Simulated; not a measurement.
# Collinear magnetic orders of Fe2Si

Wanted: the moments of Fe2Si and the energy of each order that was tried.

Calculated with an electronic-structure code; PBEsol; plane-wave spin-polarised DFT, collinear, PAW, self-consistent single point; PAW set soft_1.

In doubt: warnings of the run leave room for a lower electronic state (step 3), so energies may not be the lowest and differences between runs may mislead.

**1. The starting structure**

The structure is tetragonal, space group I4/mmm (No. 139). Conventional cell: a = 2.695 Å, b = 2.695 Å, c = 8.905 Å, α = 90.00°, β = 90.00°, γ = 90.00°. Nearest to Fe lie 4 Si at 2.38 Å and 4 Fe at 2.49 Å. Nearest to Si lie 8 Fe at 2.38 Å. Farther neighbours are not listed.

Structure file:

```cif
data_structure
_symmetry_space_group_name_H-M 'I4/mmm'
_symmetry_Int_Tables_number 139
_cell_length_a 2.6950
_cell_length_b 2.6950
_cell_length_c 8.9051
_cell_angle_alpha 90.000
_cell_angle_beta 90.000
_cell_angle_gamma 90.000
_cell_volume 64.68
loop_
_atom_site_label
_atom_site_type_symbol
_atom_site_symmetry_multiplicity
_atom_site_Wyckoff_symbol
_atom_site_fract_x
_atom_site_fract_y
_atom_site_fract_z
_atom_site_occupancy
Fe1 Fe 4 e 0.00000 0.00000 0.33963 1
Si1 Si 2 a 0.00000 0.00000 0.00000 1
```

**2. Start 1: ferro ++**

A self-consistent run from these starting moments shows which magnetic state they lead to.

All moments start parallel, the simplest order.

input.yaml

```yaml
crystal:
  lattice:
    - [-1.347484, 1.347484, 4.452568]
    - [1.347484, -1.347484, 4.452568]
    - [1.347484, 1.347484, -4.452568]
  atoms:
    - { symbol: Fe, position: [0.339632, 0.339632, 0.0], spin: 2.8 }
    - { symbol: Fe, position: [0.660368, 0.660368, 0.0], spin: 2.8 }
    - { symbol: Si, position: [0.0, 0.0, 0.0] }
magnetization:
  spin_polarized: true
kpoints:
  mp_grid: { grid: [20, 20, 20] }
hamiltonian:
  xc: pbesol
  pseudopotentials: { kind: paw, paw: { folder: soft_1 }, xc_functional: pbe }
scf:
  occupations: { method: fermi_dirac, width: 0.1 }
  lower_state_search: "off"
checkpoint:
  write: ground.run
  compress: false
  write_wavefunctions: false
  write_every: 100000
```

Launch:

```sh
dft run input.yaml --threads 4 --pin off --max-ram 8192MiB --backend cpu --events-out ev --progress --plain --runs-dir out
```

Numbers of over 12 decimals in the logs are rounded to 6 here.

What it wrote:

```text
basis.fft_grid_basis auto: the FFT boxes are laid along the combinations [[1, 0, 1], [0, 1, 1], [0, 0, 1]] of the cell's own vectors, 2.695, 2.695 and 4.843 Å long. The dense box has 20×20×36 points. Along the cell's own vectors, as sized, it would have 36×36×36, 3.24 times as many. Of the 16 symmetry operations that the crystal satisfies within crystal.symmetry.tolerance (time reversal apart; of a slab, those that k [...]
Engine: dft, aarch64-unknown-linux-gnu
Pseudopotentials: kind: paw
Pseudopotential: Fe, paw, valence charge 16, recommended cutoff 420 eV (normal), soft_1/Fe.paw
Pseudopotential: Si, paw, valence charge 4, recommended cutoff 420 eV (normal), soft_1/Si.paw
Functional definition: PBEsol
  exchange = pbesol_x
  correlation = pbesol_c
Crystal: 3 atoms, lattice volume = 32.338 Å³
Basis set: ecut = 420 eV, 627 PW (Γ), FFT grids on a1+a3, a2+a3, a3
Bands: 25, of which v1, the nominal top of the filled ones, is band 18 counted from 1 (17 counted from 0)
Symmetry: 16 space group operations
Space group: I4/mmm (ITA 139), of the structure as read, at distance tolerance 3.2e-5 Å
Magnetic group: BNS 139.531 (UNI 1191), of the structure as read, at distance tolerance 3.2e-5 Å
k-points: 641 of 8000
Non-local potential: Fe, projectors of the file, l = 0: 3, l = 1: 2, l = 2: 3, l = 3: 1
Non-local potential: Si, projectors of the file, l = 0: 2, l = 1: 2, l = 2: 1
PAW form: soft (Blöchl's): semilocal exchange-correlation on the pseudo side does not see the compensation charge
PAW frozen core: Fe, regenerated for the run's functional, and the local potential with it (the file was generated under x = pbe(κ = 0.804, μ = 0.219515), c = pbe(β = 0.066725))
PAW frozen core: Si, regenerated for the run's functional, and the local potential with it (the file was generated under x = pbe(κ = 0.804, μ = 0.219515), c = pbe(β = 0.066725))
PAW one-centre angular grid: Fe, 590 points (default); XC on 64 Gauss nodes
PAW one-centre angular grid: Si, 110 points (default); XC on 64 Gauss nodes
Initial density: superposition of atomic densities (chi_scale 0.1, normalization cell)
Starting moments: Σ|m| = 5.6 μB on 2 of 3 sites
Initial wavefunctions: pseudopotential atomic-orbital guess
Functional: x = pbesol(κ = 0.804, μ = 0.123457), c = pbesol(β = 0.046)
iter 1 solved again at ethr=1.78e-3 eV; its pass at ethr=3.10e-3 eV (dr2=6.41e-1 eV) is discarded
SCF iter   1: F=—  HF=-9519.871242 eV  |F-HF|=—  |Δ(HF+E_count)|=         —  Δρ=9.28e-2 (↑9.28e-2 ↓7.22e-2)  dr2=6.38e-1  dr2_m=1.92e0  M=3.483 μB ∫|m|=3.778 μB  β_m=0.30  ethr=1.78e-3  ⟨swp⟩=1.0  Hψ=167802  notcnv=0
preconditioner: auto → Kerker (q_TF=auto, 2.778 Å⁻¹)  [metal: Δε(μ)=0.001 eV  Ē_g=8.044 eV  σ=0.100 eV  W_gap=0.00  n_scr=10 (ndim 8)  ℏωp=29.2 eV  f_vac=0.000  D(μ)=2.61/eV (n_scr^D=32)]
spin=Collinear: Kerker preconditioning applied to the charge; magnetization (m = ρ↑ − ρ↓) channel mixes plain (no charge-response kernel on spin).
SCF iter   2: F=—  HF=-9520.034904 eV  |F-HF|=—  |Δ(HF+E_count)|=   1.64e-1  Δρ=7.21e-2 (↑7.21e-2 ↓6.07e-2)  dr2=4.20e-1  dr2_m=1.24e0  M=3.289 μB ∫|m|=3.623 μB  β_m=0.30  ethr=1.77e-3  ⟨swp⟩=2.0  Hψ=37345  notcnv=0
SCF iter   3: F=—  HF=-9520.025434 eV  |F-HF|=—  |Δ(HF+E_count)|=   9.47e-3  Δρ=5.27e-2 (↑4.85e-2 ↓5.27e-2)  dr2=2.63e-2  dr2_m=7.55e-1  M=3.164 μB ∫|m|=3.520 μB  β_m=0.30  ethr=1.17e-3  ⟨swp⟩=2.4  Hψ=54563  notcnv=0
SCF iter   4: F=—  HF=-9520.113541 eV  |F-HF|=—  |Δ(HF+E_count)|=   8.81e-2  Δρ=4.26e-2 (↑4.11e-2 ↓4.26e-2)  dr2=1.59e-3  dr2_m=5.18e-1  M=3.031 μB ∫|m|=3.402 μB  β_m=0.30  ethr=7.32e-5  ⟨swp⟩=2.0  Hψ=56927  notcnv=0  defer=1
SCF iter   5: F=—  HF=-9520.169670 eV  |F-HF|=—  |Δ(HF+E_count)|=   5.61e-2  Δρ=3.55e-2 (↑3.41e-2 ↓3.55e-2)  dr2=6.11e-4  dr2_m=3.59e-1  M=2.922 μB ∫|m|=3.300 μB  β_m=0.30  ethr=4.43e-6  ⟨swp⟩=2.1  Hψ=52890  notcnv=0  defer=1
SCF iter   6: F=—  HF=-9520.206334 eV  |F-HF|=—  |Δ(HF+E_count)|=   3.67e-2  Δρ=2.94e-2 (↑2.94e-2 ↓2.91e-2)  dr2=1.23e-4  dr2_m=2.54e-1  M=2.828 μB ∫|m|=3.209 μB  β_m=0.30  ethr=1.70e-6  ⟨swp⟩=2.0  Hψ=57105  notcnv=0  defer=1
SCF iter   7: F=—  HF=-9520.231729 eV  |F-HF|=—  |Δ(HF+E_count)|=   2.54e-2  Δρ=2.52e-2 (↑2.52e-2 ↓2.42e-2)  dr2=2.57e-4  dr2_m=1.81e-1  M=2.750 μB ∫|m|=3.129 μB  β_m=0.30  ethr=3.40e-7  ⟨swp⟩=2.0  Hψ=57279  notcnv=0  defer=1
SCF iter   8: F=—  HF=-9520.248899 eV  |F-HF|=—  |Δ(HF+E_count)|=   1.72e-2  Δρ=2.10e-2 (↑2.10e-2 ↓2.07e-2)  dr2=3.58e-5  dr2_m=1.29e-1  M=2.685 μB ∫|m|=3.060 μB  β_m=0.30  ethr=3.40e-7  ⟨swp⟩=2.1  Hψ=54843  notcnv=0  defer=1
SCF iter   9: F=—  HF=-9520.260887 eV  |F-HF|=—  |Δ(HF+E_count)|=   1.20e-2  Δρ=1.78e-2 (↑1.78e-2 ↓1.77e-2)  dr2=9.79e-6  dr2_m=9.33e-2  M=2.630 μB ∫|m|=2.999 μB  β_m=0.30  ethr=9.94e-8  ⟨swp⟩=2.4  Hψ=58588  notcnv=0  defer=3
Mixer restart at iter 9: flushing history
spin-set hold released at iteration 9 (site moments contracting): the magnetisation degrees of freedom join the quasi-Newton model from the next iteration; the mixer history was flushed
SCF iter  10: F=—  HF=-9520.269401 eV  |F-HF|=—  |Δ(HF+E_count)|=   8.51e-3  Δρ=1.53e-2 (↑1.53e-2 ↓1.50e-2)  dr2=3.64e-5  dr2_m=6.82e-2  M=2.583 μB ∫|m|=2.946 μB  β_m=0.37  ethr=2.72e-8  ⟨swp⟩=3.0  Hψ=63223  notcnv=0  defer=3
SCF iter  11: F=—  HF=-9520.287915 eV  |F-HF|=—  |Δ(HF+E_count)|=   1.85e-2  Δρ=7.09e-3 (↑6.42e-3 ↓7.09e-3)  dr2=1.97e-4  dr2_m=1.35e-2  M=2.432 μB ∫|m|=2.762 μB  β_m=0.64  ethr=2.72e-8  ⟨swp⟩=3.5  Hψ=79990  notcnv=0  defer=5
SCF iter  12: F=—  HF=-9520.293094 eV  |F-HF|=—  |Δ(HF+E_count)|=   5.18e-3  Δρ=1.91e-3 (↑1.91e-3 ↓5.85e-4)  dr2=1.01e-3  dr2_m=2.62e-4  M=2.304 μB ∫|m|=2.600 μB  β_m=0.59  ethr=2.72e-8  ⟨swp⟩=3.5  Hψ=81859  notcnv=0  defer=15
SCF iter  13: F=—  HF=-9520.293021 eV  |F-HF|=—  |Δ(HF+E_count)|=   7.25e-5  Δρ=6.09e-4 (↑4.30e-4 ↓6.09e-4)  dr2=4.09e-5  dr2_m=5.92e-5  M=2.299 μB ∫|m|=2.591 μB  β_m=0.78  ethr=2.72e-8  ⟨swp⟩=3.0  Hψ=68718  notcnv=0  defer=33
SCF iter  14: F=—  HF=-9520.293121 eV  |F-HF|=—  |Δ(HF+E_count)|=   9.96e-5  Δρ=7.05e-5 (↑5.71e-5 ↓7.05e-5)  dr2=4.18e-7  dr2_m=1.08e-6  M=2.291 μB ∫|m|=2.574 μB  β_m=0.83  ethr=2.72e-8  ⟨swp⟩=2.3  Hψ=58354  notcnv=0  defer=57
SCF iter  15: F=—  HF=-9520.293122 eV  |F-HF|=—  |Δ(HF+E_count)|=   1.22e-6  Δρ=2.27e-5 (↑2.27e-5 ↓1.97e-5)  dr2=4.12e-7  dr2_m=4.10e-8  M=2.291 μB ∫|m|=2.574 μB  β_m=0.91  ethr=1.16e-9  ⟨swp⟩=2.1  Hψ=51280  notcnv=0  defer=65
SCF iter  16: F=-9520.293122 eV  HF=-9520.293122 eV  |F-HF|=1.56e-8  |Δ(HF+E_count)|=   1.05e-8  Δρ=4.45e-6 (↑4.45e-6 ↓2.92e-6)  dr2=1.39e-8  dr2_m=7.55e-10  M=2.291 μB ∫|m|=2.574 μB  ethr=2.78e-10  ⟨swp⟩=1.3  Hψ=77039  notcnv=0
SCF 1 converged in 16 iterations: F = -9520.293122 eV  dr2 = 1.39e-8
  greatest PAW one-centre occupation: 1.000 electrons in one spin orbital (limit 2), on the Fe atom at site 1 (counted from 0), in its partial waves of l = 1
SCF converged after 16 iterations
Magnetization: 2.2914 μB (19.1457 up, 16.8543 down)
Absolute magnetization: 2.5746 μB (∫|ρ↑−ρ↓|, with the PAW one-centre terms)
Spin contamination: 0.0346 ħ² per cell (⟨S²⟩ above its minimum at these occupations)
Per-site moments (μB) at R_I (Å): [(1.199969, 0.982312), (1.199969, 0.982312), (-0.052383, 0.982312)]
Free energy (F): -9520.293122 eV
Harris-Foulkes:  -9520.293122 eV  (|F-HF|=1.56e-8)
Internal energy: -9520.211922 eV  (E = F + TS)
E sigma→0 (E₀):  -9520.252522 eV
Entropy (-TS):   -0.081200 eV (-27.067 meV/atom)
Fermi energy:    17.930141 eV
--- Per-component energies (eV) ---
  E_band       = -398.381252
  E_kinetic    = 714.876156
  E_local      = -4976.845008  (includes V_loc(G=0)·N_el)
  E_nonlocal   = 602.102453
  E_hartree    = 2124.681585
  E_xc         = -280.475651
  E_vxc        = -337.663631  (∫ρ·V_xc dr)
  E_paw        = -3198.680076  (= ΣΔE_a)
  E_vpaw       = -650.204221  (= ΣTr[D̂ρ^β])
  E_aug_tail   = -0.001875  (compensation charges beyond the density's cutoff)
  E_ewald      = -4506.259471
  E_core_change = 0.389965  (= ΣΔE_core)
  E_smearing   = -0.081200  (= −TS)
  E_closure    = 0.000000  (closes the sum)
  Σ components = -9520.293122   (vs F -9520.293122, Δ=0.00e0)
```

Wall time 24 s (4 threads of Arm Neoverse V1, shared host); peak memory 0.91 GiB; 93 s of CPU time.

In the SCF lines HF is the Harris–Foulkes energy and dr2 the Hartree energy of the density residual, in eV; the loop may stop once dr2 is under the threshold and the program's other checks hold. Hψ counts applications of the Hamiltonian.

Site moment by atom:

| atom | site moment (μB) |
| --- | --- |
| Fe1 | 1.20 |
| Fe2 | 1.20 |
| Si3 | -0.05 |

The run ends ferromagnetic, with moments up to 1.20 μB.

**3. Order 2, typed as antiferro +−**

Opposed moments come next; the k mesh has the same density, so that energies compare.

input.yaml, as its differences from that of step 2:

```diff
@@ -7,3 +7,3 @@
     - { symbol: Fe, position: [0.339632, 0.339632, 0.0], spin: 2.8 }
-    - { symbol: Fe, position: [0.660368, 0.660368, 0.0], spin: 2.8 }
+    - { symbol: Fe, position: [0.660368, 0.660368, 0.0], spin: -2.8 }
     - { symbol: Si, position: [0.0, 0.0, 0.0] }
```

What it wrote:

```text
[...]
Crystal: 3 atoms, lattice volume = 32.338 Å³
Basis set: ecut = 420 eV, 627 PW (Γ), FFT grids on a1+a3, a2+a3, a3
Bands: 25, of which v1, the nominal top of the filled ones, is band 18 counted from 1 (17 counted from 0)
Symmetry: 8 space group operations
[...]
k-points: 641 of 8000 (time reversal used)
[...]
Starting moments: Σ|m| = 5.6 μB on 2 of 3 sites
Starting magnetic order: antiferromagnet; an inversion exchanges its spin sublattices: spin-degenerate at every k-point
[...]
SCF iter  39: F=-9520.153282 eV  HF=-9520.153282 eV  |F-HF|=1.22e-10  |Δ(HF+E_count)|=  1.07e-10  Δρ=3.28e-7 (↑3.28e-7 ↓2.52e-7)  dr2=1.22e-10  dr2_m=1.30e-12  M=-0.000 μB ∫|m|=0.000 μB  ethr=1.00e-12  ⟨swp⟩=1.0  Hψ=72937  notcnv=0
WARN: the starting moments were not kept: the SCF closed with an absolute magnetisation of 4.3e-6 μB, where they sum to 5.6 μB in size (2 sites). That is at most 0.1 of that sum. Measured as dr2_m measures the in/out step, that magnetisation stands 2.3e-11 eV from none, at or under the dr2_threshold of 1.0e-7 eV: it is no larger than a step whose dr2_m would equal this threshold. The system may hold no moment; this S [...]
The SCF converged. Along the directions that its mixing steps explored, a Ritz value of the dielectric operator 1 − χ₀K read negative at each of the last 4 readings (its real part and the size of its imaginary part sum to between -0.45 and -0.19).
SCF 1 converged in 39 iterations: F = -9520.153282 eV  dr2 = 1.22e-10
[...]
No search for a lower state was made along the close's negative reading: the deck asks for none (scf.lower_state_search: off) (following: asked_to_warn; scf.lower_state_search in the input reference).
SCF converged after 39 iterations
Magnetization: -0.0000 μB (18.0000 up, 18.0000 down)
Absolute magnetization: 0.0000 μB (∫|ρ↑−ρ↓|, with the PAW one-centre terms)
[...]
Per-site moments (μB) at R_I (Å): [(-4.600439794131678e-8, 0.982312), (-3.6891651540808533e-6, 0.982312), (8.360128131476877e-8, 0.982312)]
Free energy (F): -9520.153282 eV
[...]
Internal energy: -9519.980862 eV  (E = F + TS)
E sigma→0 (E₀):  -9520.067072 eV
Entropy (-TS):   -0.172419 eV (-57.473 meV/atom)
Fermi energy:    17.976568 eV
[...]
```

Wall time 1.8 min (4 threads); peak memory 1.1 GiB; 7 min of CPU time.

The site moment vanishes on all atoms.

The run ends non-magnetic by the rule used here (no moment over 0.15 μB; the largest is 0.000), 46.6 meV an atom above the first run in free energy.

**4. Order 3, typed as antiferro q=(1/2,1/2,1/2) +−−+**

Wavevectors q are in fractions of the reciprocal vectors of the first cell as typed.

This order needs a doubled cell of 6 atoms.

input.yaml, the sections that differ from step 3:

```yaml
crystal:
  lattice:
    - [-2.694968, 2.694968, 8.905136]
    - [0.0, 0.0, 8.905136]
    - [0.0, 2.694968, 0.0]
  atoms:
    - { symbol: Fe, position: [0.0, 0.339632, 0.0], spin: 2.8 }
    - { symbol: Fe, position: [0.5, 0.339632, 0.0], spin: -2.8 }
    - { symbol: Fe, position: [0.0, 0.660368, 0.0], spin: -2.8 }
    - { symbol: Fe, position: [0.5, 0.660368, 0.0], spin: 2.8 }
    - { symbol: Si, position: [0.0, 0.0, 0.0] }
    - { symbol: Si, position: [0.5, 0.0, 0.0] }
kpoints:
  mp_grid: { grid: [10, 20, 20] }
# magnetization, hamiltonian, scf, checkpoint: as in step 3
```

What it wrote:

```text
[...]
Crystal: 6 atoms, lattice volume = 64.677 Å³
Basis set: ecut = 420 eV, 1257 PW (Γ), FFT grids on a1−a2−a3, a2, a3
Bands: 50, of which v1, the nominal top of the filled ones, is band 36 counted from 1 (35 counted from 0)
[... 1 set-up line left out ...]
[...]
k-points: 366 of 4000
[...]
Starting moments: Σ|m| = 11.2 μB on 4 of 6 sites
[...]
Per-site moments (μB) at R_I (Å): [(1.261600, 0.982312), (-1.261600, 0.982312), (-1.261600, 0.982312), (1.261600, 0.982312), (-4.78259239028818e-16, 0.982312), (4.2915052681237143e-16, 0.982312)]
Free energy (F): -19040.494399 eV
[...]
Internal energy: -19040.292745 eV  (E = F + TS)
E sigma→0 (E₀):  -19040.393572 eV
Entropy (-TS):   -0.201653 eV (-33.609 meV/atom)
Fermi energy:    17.950573 eV
[...]
[key lines of the parts left out:]
SCF converged after 17 iterations
Magnetization: 0.0000 μB (36.0000 up, 36.0000 down)
```

Wall time 33 s (4 threads); peak memory 1.4 GiB; 2.2 min of CPU time.

Site moment by atom:

| atom | site moment (μB) |
| --- | --- |
| Fe1 | 1.26 |
| Fe2 | -1.26 |
| Fe3 | -1.26 |
| Fe4 | 1.26 |
| Si5 | 0.00 |
| Si6 | 0.00 |

The run ends antiferromagnetic, with moments up to 1.26 μB, 15.3 meV an atom above the first run in free energy.

**5. Start 4: antiferro q=(1/2,1/2,1/2) +−+−**

The density is converged from the given moments; the state reached depends on that start.

The cell is doubled to 6 atoms to hold this order.

input.yaml, as its differences from that of step 4:

```diff
@@ -8,4 +8,4 @@
     - { symbol: Fe, position: [0.5, 0.339632, 0.0], spin: -2.8 }
-    - { symbol: Fe, position: [0.0, 0.660368, 0.0], spin: -2.8 }
-    - { symbol: Fe, position: [0.5, 0.660368, 0.0], spin: 2.8 }
+    - { symbol: Fe, position: [0.0, 0.660368, 0.0], spin: 2.8 }
+    - { symbol: Fe, position: [0.5, 0.660368, 0.0], spin: -2.8 }
     - { symbol: Si, position: [0.0, 0.0, 0.0] }
```

What it wrote:

```text
[...]
Crystal: 6 atoms, lattice volume = 64.677 Å³
Basis set: ecut = 420 eV, 1257 PW (Γ), FFT grids on a1−a2−a3, a2, a3
Bands: 50, of which v1, the nominal top of the filled ones, is band 36 counted from 1 (35 counted from 0)
[... 1 set-up line left out ...]
[...]
k-points: 366 of 4000
[...]
Starting moments: Σ|m| = 11.2 μB on 4 of 6 sites
[...]
Per-site moments (μB) at R_I (Å): [(0.384894, 0.982312), (-0.384894, 0.982312), (0.384894, 0.982312), (-0.384894, 0.982312), (0.027712, 0.982312), (-0.027712, 0.982312)]
Free energy (F): -19040.314463 eV
[...]
Internal energy: -19040.002597 eV  (E = F + TS)
E sigma→0 (E₀):  -19040.158530 eV
Entropy (-TS):   -0.311867 eV (-51.978 meV/atom)
Fermi energy:    17.980905 eV
[...]
[key lines of the parts left out:]
SCF converged after 27 iterations
Magnetization: 0.0000 μB (36.0000 up, 36.0000 down)
```

The job ended after 49 s (4 threads; peak memory 1.4 GiB).

The run ends antiferromagnetic, with moments up to 0.385 μB, 45.3 meV an atom above the first run in free energy.

**6. Order 5, typed as antiferro q=(0,0,1/2) +−−+**

This order needs a doubled cell of 6 atoms.

This run holds the same structure in another cell (a 9.686 → 4.843 Å, b 8.905 → 4.843 Å, c 2.695 → 9.686 Å, α 90.0 → 147.7°, β 73.8 → 147.7°, γ 23.2 → 46.3°).

input.yaml, the sections that differ from step 5:

```yaml
crystal:
  lattice:
    - [-1.347484, 1.347484, 4.452568]
    - [1.347484, -1.347484, 4.452568]
    - [2.694968, 2.694968, -8.905136]
  atoms:
    - { symbol: Fe, position: [0.339632, 0.339632, 0.0], spin: 2.8 }
    - { symbol: Fe, position: [0.339632, 0.339632, 0.5], spin: -2.8 }
    - { symbol: Fe, position: [0.660368, 0.660368, 0.0], spin: -2.8 }
    - { symbol: Fe, position: [0.660368, 0.660368, 0.5], spin: 2.8 }
    - { symbol: Si, position: [0.0, 0.0, 0.0] }
    - { symbol: Si, position: [0.0, 0.0, 0.5] }
kpoints:
  mp_grid: { grid: [20, 20, 10] }
# magnetization, hamiltonian, scf, checkpoint: as in step 5
```

What it wrote:

```text
[...]
Crystal: 6 atoms, lattice volume = 64.677 Å³
Basis set: ecut = 420 eV, 1249 PW (Γ)
Bands: 50, of which v1, the nominal top of the filled ones, is band 36 counted from 1 (35 counted from 0)
[... 1 set-up line left out ...]
[...]
k-points: 616 of 4000
[...]
Starting moments: Σ|m| = 11.2 μB on 4 of 6 sites
[...]
Per-site moments (μB) at R_I (Å): [(8.874076028059824e-6, 0.982312), (-8.874076028059824e-6, 0.982312), (-8.874076028059821e-6, 0.982312), (8.874076028059821e-6, 0.982312), (0, 0.982312), (0, 0.982312)]
Free energy (F): -19040.306587 eV
[...]
Internal energy: -19039.961749 eV  (E = F + TS)
E sigma→0 (E₀):  -19040.134168 eV
Entropy (-TS):   -0.344838 eV (-57.473 meV/atom)
Fermi energy:    17.976583 eV
[...]
[key lines of the parts left out:]
SCF converged after 26 iterations
Magnetization: 0.0000 μB (36.0000 up, 36.0000 down)
```

The job ended after 75 s (4 threads; peak memory 2.2 GiB).

The run ends non-magnetic by the rule used here (no moment over 0.15 μB; the largest is 0.000), 46.6 meV an atom above the first run in free energy.

**7. The states side by side**

Lowest of the starts tried; no proof of the ground state; «order kept» is no where a typed moment turned over or fell under 0.15 μB. Ranking, by row:

| typed order | final state | order kept | energy over the lowest (meV an atom) | energy (meV a magnetic atom) | largest moment (μB) | net moment (μB a cell) | atoms |
| --- | --- | --- | --- | --- | --- | --- | --- |
| ferro ++ | ferromagnetic | yes | 0 | 0 | 1.2 | 2.291 | 3 |
| antiferro q=(1/2,1/2,1/2) +--+ | antiferromagnetic | yes | 15.31 | 22.96 | 1.262 | 0 | 6 |
| antiferro q=(1/2,1/2,1/2) +-+- | antiferromagnetic | yes | 45.3 | 67.94 | 0.385 | 0 | 6 |
| antiferro q=(0,0,1/2) +--+ | non-magnetic | no | 46.61 | 69.91 | 0 | 0 | 6 |
| antiferro +- | non-magnetic | no | 46.61 | 69.92 | 0 | 0 | 3 |

**8. What came out**

| Item | Value |
| --- | --- |
| lowest state found | ferromagnetic (typed ferro ++) |
| largest site moment in that state | 1.20 μB |
| net moment a cell in that state | 2.29 μB |
| next state | antiferromagnetic, 23.0 meV a magnetic atom higher |

What this shows: Of the runs that finished, the ferromagnetic state from the start «ferro ++» lies lowest, with moments up to 1.20 μB, 23 meV a magnetic atom below the next, an antiferromagnetic state. 2 of 5 starts lost or turned typed moments, so their energies belong to the state reached, not the one typed. These are free energies at a smearing of 0.1 eV.

To bear in mind: Only free energies at a smearing of 0.1 eV are compared; with states at the Fermi level the differences shift at zero width. Only the starts of this study were tried; further patterns, canted and longer-period orders are not in the ranking. The cell is a computed entry of a database, at its computed volume; whether it is the phase that this substance takes at low temperature was not checked, so the results belong to this structure alone. The program's own search for lower states was off in the run that this rests on.

[Logs and program files are shortened in this print: banners, set-up blocks, solver, clock and traceback lines can be left out without a mark of their own.]

[Logs are printed without paths, hosts, clocks, repeated set-up lines and the standing remarks that a program may print on its own settings, such as how far it seeks lower states.]

[Hosts, paths, dates, database ids (printed as entryN), source tags and the programs' standing remarks are cut or masked in the printed files.]

[Where a cell is said to come from a database of computed structures, the database is the Materials Project.]
